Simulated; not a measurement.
# The substitutional impurity Te_Si in ThSiO4 (I4_1/amd) at charge +1, part 2 of 2

Wanted: the geometry of Te_Si at charge +1 in ThSiO4 (I4_1/amd), and the states that it brings. We take a cell of 48 host atoms with 1 Si taken out and 1 Te put in.

Plane-wave PAW DFT, PBEsol; relaxation and single points of a defect supercell at fixed charge in a uniform background.

So far: The starting structure; Relaxation, PBEsol.

### 3. Levels and charges at this geometry

Level of this step: plane-wave PAW DFT, PBEsol; single point of a charged defect supercell on the structure relaxed with PBEsol.

This run also reports how far each state near the gap is spread, and the spin density at the nuclei.

The input, qp1_M1.point/input.yaml:

```yaml
crystal:
  checkpoint: "../qp1_M1.relax.run"
  host: checkpoint
total_charge: 1
basis:
  ecutwfc: 420
  xc_grid: 2
hamiltonian:
  xc: pbesol
kpoints:
  mp_grid: { grid: [1, 1, 1], shift: [0.25, 0.25, 0.25] }
magnetization:
  spin_polarized: true
  initial_magnetization: 1
  spin_locking: { lock_magnetization: hard }
scf:
  occupations: { method: fixed }
  max_iter: 60
output:
  forces: true
  eigenvalues: true
  charged_corrections:
    epsilon: [3.7, 3.7, 3.93]
    static_epsilon: [13.47, 13.47, 11.97]
    defect_position: [0.5, 0.5, 0.5]
  eigenstates: { localisation: true }
  populations: true
  efg: {}
checkpoint:
  read: "../qp1_M1.relax.run"
  write: "../qp1_M1.point.run"
  compress: false
  write_wavefunctions: false
  write_every: 100000
```

Run with:

```sh
dft run input.yaml --threads 4 --pin off --max-ram 7536MiB --backend cpu --events-out ev --progress --plain --runs-dir out
```

Numbers of over 12 decimals in the logs are rounded to 6 here.

Log:

```text
[...]
crystal.checkpoint: the structure is that of <dir>, a `relax` run, at its step 10: its result, under pbesol at a charge of 1 e; 48 atoms read, 0 with a starting moment; crystal.structure_sha256 for this input is
Th: projections on atomic orbitals take those of the free atom [Xe 4f14 5d10] 5f0 6s2 6p6 6d2 7s2, of charge +0.00 (hamiltonian.pseudopotentials.projection_atoms); [...]
Te, Th: output.efg is read without spin–orbit coupling, which moves field gradients at and beside such atoms by some per cent and up to a factor of two; PAW files take it under magnetization.noncollinear and magnetization.spin_orbit
[...]
Crystal: 48 atoms, lattice volume = 640.664 Å³
Basis set: ecut = 420 eV, 12505 PW (Γ), exchange–correlation on 128×128×144 points (8 copies of the dense FFT grid, shifted against one another)
Bands: 214, of which v1, the nominal top of the filled ones, is band 166 counted from 1 (165 counted from 0)
Symmetry: 1 space group operations
[...]
k-points: 1
[...]
Stability of the state it starts from, as read at its close in the collinear treatment: not read negative (Ritz values of 1 − χ₀K, real part plus size of imaginary part, from 1.0 to 1.1, by its mixing steps under no symmetry); [...]
Starting moments: Σ|m| = 1 μB on 48 of 48 sites; this step starts from the density that it was given
[...]
SCF iter   1: F=—  HF=-133731.823590 eV  |F-HF|=—  |Δ(HF+E_count)|=         —  Δρ=1.10e-6 (↑1.09e-6 ↓1.10e-6)  dr2=2.57e-8  dr2_m=1.01e-10  M=1.000 μB ∫|m|=1.088 μB  β_m=0.30  ethr=2.45e-11  ⟨swp⟩=4.0  Hψ=1046  notcnv=0
[...]
SCF iter   2: F=-133731.823590 eV  HF=-133731.823590 eV  |F-HF|=1.25e-8  |Δ(HF+E_count)|=   6.69e-9  Δρ=7.86e-7 (↑7.84e-7 ↓7.86e-7)  dr2=1.51e-8  dr2_m=5.43e-11  M=1.000 μB ∫|m|=1.088 μB  ethr=7.77e-12  ⟨swp⟩=2.0  Hψ=767  notcnv=0
SCF 1 converged in 2 iterations: F = -133731.823590 eV  dr2 = 1.51e-8
[...]
SCF converged after 2 iterations
[...]
Magnetization: 1.0000 μB (166.0000 up, 165.0000 down)
Absolute magnetization: 1.0922 μB (∫|ρ↑−ρ↓|, with the PAW one-centre terms)
[...]
Per-site moments (μB) at R_I (Å): [(1.425311287968314e-5, 0.971391), (0.000393201, 0.971341), (8.466797031288446e-5, 0.968752), [... 45 left out ...]
Free energy (F): -133731.823590 eV
[...]
Internal energy: -133731.823590 eV  (E = F + TS)
E sigma→0 (E₀):  -133731.823590 eV
Fermi energy:    8.510962 (↑ 8.510962, ↓ 7.920769) eV
[...]
--- Forces (eV/Å), atoms counted from 1 ---
  atom   1  Th     0.00018946     0.00093888     0.00266916
  atom   2  Th    -0.00300481     0.00407772    -0.00232844
  [... 1 atom left out ...]
  atom   4  Th    -0.00418737     0.00515318     0.00020660
  [... 6 atoms left out ...]
  atom  11  Te     0.00157173     0.00931923    -0.00898041
  [... 6 atoms left out ...]
  atom  18  O      0.00060911     0.00273415     0.00977462
  [... 5 atoms left out ...]
  atom  24  O     -0.00038071     0.00517620     0.00085773
  [... 6 atoms left out ...]
  atom  31  O     -0.00845903    -0.00457735     0.00109579
  [... 2 atoms left out ...]
  atom  34  O      0.00031762     0.00163902    -0.00110107
  [... 3 atoms left out ...]
  atom  38  O     -0.00204724     0.00035471     0.00085931
  [... 2 atoms left out ...]
  atom  41  O     -0.00734124    -0.00167690    -0.00087148
  [... 5 atoms left out ...]
  atom  47  O     -0.00293886    -0.00501653     0.00736089
  [... 1 atom left out ...]
  max |Σ_I F_I| component: 3.61e-5 eV/Å
--- PAW observables at the nuclei: V_zz in 10²¹ V/m², potentials from the cell's mean, atoms counted from 1 ---
  [... 2 lines on atoms farther from the defect left out ...]
  atom   2  Th V_zz =   -17.052525   η = 0.2858   by run symmetry: allowed
            electrostatic potential = -20415.408519 V   contact ρ = 31035293.156639 e/Å³   contact ρ_s (e/Å³): all electrons -0.181927, valence -0.175686
  [... 2 lines on atoms farther from the defect left out ...]
  atom   4  Th V_zz =   -16.688594   η = 0.3507   by run symmetry: allowed
[...]
atom  11  Te V_zz =   -16.655664   η = 0.6183   by run symmetry: allowed
[...]
atom  18  O  V_zz =    +9.718726   η = 0.0473   by run symmetry: allowed
[...]
atom  24  O  V_zz =    +4.483596   η = 0.5868   by run symmetry: allowed
[...]
atom  31  O  V_zz =   +11.562675   η = 0.1707   by run symmetry: allowed
[...]
atom  34  O  V_zz =   +11.524851   η = 0.1466   by run symmetry: allowed
[...]
atom  38  O  V_zz =    +5.261679   η = 0.0543   by run symmetry: allowed
[...]
atom  41  O  V_zz =    +4.520009   η = 0.6244   by run symmetry: allowed
[...]
atom  47  O  V_zz =    +9.732170   η = 0.0393   by run symmetry: allowed
[...]
F Makov-Payne    = n/a  (the rows are of the electrons' constant alone; dft place-levels tells what screens the charge)
[...]
--- Band table (eV) ---
[...]
--- Löwdin populations: 48 sites ---
  site symbol       q [e]    m [muB]
     0     Th     10.7698     0.0002
     1     Th     10.8518    -0.0006
  [... 1 atom left out ...]
     3     Th     10.8526     0.0003
  [... 6 atoms left out ...]
    10     Te     13.7463     0.2892
  [... 6 atoms left out ...]
    17      O      6.5672     0.2654
  [... 5 atoms left out ...]
    23      O      6.6373     0.0041
  [... 6 atoms left out ...]
    30      O      6.6397     0.0280
  [... 2 atoms left out ...]
    33      O      6.6414     0.0337
  [... 3 atoms left out ...]
    37      O      6.6052     0.0086
  [... 2 atoms left out ...]
    40      O      6.6412    -0.0003
  [... 5 atoms left out ...]
    46      O      6.5637     0.2648
  [... 1 atom left out ...]
  spilling = 0.007041 (of n_electrons = 331.000000)
```

Run time: 21 s. Hardware: 4 threads of Arm Neoverse V1, shared host; peak memory 1.7 GiB.

From eigenstates.tsv, first k-point; energies on the run's zero. The participation number counts the atoms that a state is spread over, of 48; bands count from 0.

| spin | band | energy (eV) | occupation | participation | largest share on | share |
| --- | --- | --- | --- | --- | --- | --- |
| down | 159 | 7.628 | 1.00 | 27.9 | O38 | 0.07 |
| down | 160 | 7.654 | 1.00 | 23.9 | O21 | 0.08 |
| down | 161 | 7.766 | 1.00 | 22.4 | O35 | 0.08 |
| down | 162 | 7.865 | 1.00 | 24.6 | O28 | 0.07 |
| down | 163 | 7.888 | 1.00 | 20.6 | O19 | 0.07 |
| down | 164 | 7.921 | 1.00 | 26.3 | O21 | 0.06 |
| down | 165 | 9.204 | 0.00 | 5.3 | Te11 | 0.26 |
| down | 166 | 12.491 | 0.00 | 7.6 | Te11 | 0.31 |
| down | 167 | 12.897 | 0.00 | 12.2 | Te11 | 0.16 |
| down | 168 | 13.176 | 0.00 | 9.1 | Th2 | 0.24 |
| down | 169 | 13.242 | 0.00 | 9.1 | Th4 | 0.22 |
| up | 160 | 7.644 | 1.00 | 23.4 | O44 | 0.08 |
| up | 161 | 7.755 | 1.00 | 21.8 | O35 | 0.08 |
| up | 162 | 7.859 | 1.00 | 25.1 | O28 | 0.07 |
| up | 163 | 7.885 | 1.00 | 20.6 | O19 | 0.06 |
| up | 164 | 7.913 | 1.00 | 25.8 | O37 | 0.06 |
| up | 165 | 8.511 | 1.00 | 6.0 | Te11 | 0.25 |
| up | 166 | 12.246 | 0.00 | 6.5 | Te11 | 0.34 |
| up | 167 | 12.822 | 0.00 | 11.6 | Te11 | 0.18 |
| up | 168 | 13.171 | 0.00 | 9.2 | Th2 | 0.23 |
| up | 169 | 13.237 | 0.00 | 9.0 | Th4 | 0.23 |
| up | 170 | 13.283 | 0.00 | 11.4 | Th4 | 0.15 |

Under PBEsol at one point at (¼, ¼, ¼), the highest filled state is spin up, spread over 6 of 48 atoms, and the lowest empty one, 0.69 eV above it, is spin down, spread over 5 of 48 atoms.

Valence electrons by atom (Löwdin), nearest atoms first, with the excess over far atoms of the same element, which can also hold differences between inequivalent host sites (the log counts sites from 0):

| atom | distance from the centre (Å) | electrons | excess |
| --- | --- | --- | --- |
| Te11 | 0.36 | 13.746 | - |
| O31 | 1.66 | 6.640 | 0.017 |
| O34 | 1.67 | 6.641 | 0.018 |
| O47 | 2.00 | 6.564 | -0.059 |
| O18 | 2.01 | 6.567 | -0.056 |
| Th4 | 3.27 | 10.853 | 0.057 |
| Th2 | 3.27 | 10.852 | 0.056 |
| O24 | 3.43 | 6.637 | 0.014 |

The largest moments in the atoms' spheres: O18 0.24, O47 0.24, Te11 0.07, O34 0.04, O31 0.03, O27 0.01 μB.

Isotropic hyperfine couplings from the contact spin densities (Fermi contact term with core polarisation, no dipolar part), the largest:

| atom | isotope | distance from the centre (Å) | contact spin density (e/Å³) | A (MHz) |
| --- | --- | --- | --- | --- |
| Te11 | 125Te | 0.36 | 42.0 | -8860.6 |
| O47 | 17O | 2.00 | 0.436 | -39.2 |
| O18 | 17O | 2.01 | 0.417 | -37.5 |
| Th8 | 229Th | 3.90 | 0.550 | 11.7 |
| O31 | 17O | 1.66 | 0.126 | -11.3 |
| O34 | 17O | 1.67 | 0.120 | -10.8 |
| Th5 | 229Th | 3.91 | 0.370 | 7.9 |
| Th6 | 229Th | 4.01 | -0.255 | -5.4 |
| Th4 | 229Th | 3.27 | -0.219 | -4.7 |
| O26 | 17O | 3.69 | 0.0486 | -4.4 |

From the caveats of place-levels on the PBEsol run of this state at one point at (¼, ¼, ¼), each cut to its opening words:

- charge +1 (1 μB): it parts from the run at its places by a charge that spreads by about 1.7 Å along one vector (1.4 Å or more is wide), by its potential at epsilon [3.7, 3.7, [...]
- charge +1 (1 μB): its alignment with the host at atomic sites is doubtful: the cell is too small to show whether the defect's potential has decayed: take a larger one

### 4. What came out

```json
{
  "charge": "+1",
  "total moment": "1.00 μB, locked in the input",
  "energy gained in the first finished relaxation of this state as set up": "7.50 eV, from the randomly displaced start",
  "largest displacement from the ideal sites": "0.59 Å",
  "neighbours of Te11": "O 1.87, O 1.87, O 1.92, O 1.92, O 3.27, O 3.28, Th 3.29, Th 3.29 Å",
  "correction by place-levels, image charge and alignment (PBEsol)": "0.44 eV",
  "move of Te11 off its site": "0.37 Å",
  "highest filled state at the first k-point": "spin up, spread over 6 of 48 atoms",
  "lowest empty state at the first k-point": "0.69 eV above it, spin down, spread over 5 of 48 atoms",
  "largest moment in an atom's sphere": "0.24 μB on O18; 1 other comes within a tenth of that",
  "largest contact hyperfine coupling": "-8861 MHz (125Te, Te11)"
}
```

In words: At charge +1 the cell relaxes by 7.50 eV from its start (a figure that depends in part on that start) in its first finished relaxation; after the last one (PBEsol) atoms stand up to 0.59 Å from the ideal sites; at the first k-point the highest filled state is spread over 6 of 48 atoms and the lowest empty one lies 0.69 eV above it. place-levels (PBEsol) holds charge +1 at 1 μB, and puts (+1/0) at 0.88 eV above the valence top, with a gap of 4.98 eV. The energy fell by 7.496 eV from the randomly displaced start; against the sites as typed, O18 ends farthest off, by 0.59 Å, once the mean shift is taken out. Against a neutral run at the same places, place-levels reads the difference in charge as wide (1.68 Å where it is widest against the cell, wide from 1.36 Å); the carrier so read can be that of either run. What this leaves open: one k-point off the zone centre stands for the whole zone; PBEsol makes the gap too small and tends to spread out bound carriers; spin–orbit coupling, which can matter with heavy atoms, is left out.

[Logs are printed without paths, hosts, clocks, repeated set-up lines and the standing remarks that a program may print on its own settings, such as how far it seeks lower states.]

[Hosts, paths, dates, database ids (printed as entryN), source tags and the programs' standing remarks are cut or masked in the printed files.]

[A defect's name tells the site on which it was built; relaxed atoms can leave that site.]

[For some hosts the program warned that the k-mesh of the response run may be too coarse for force constants and the static dielectric constant; such warnings are not shown here.]
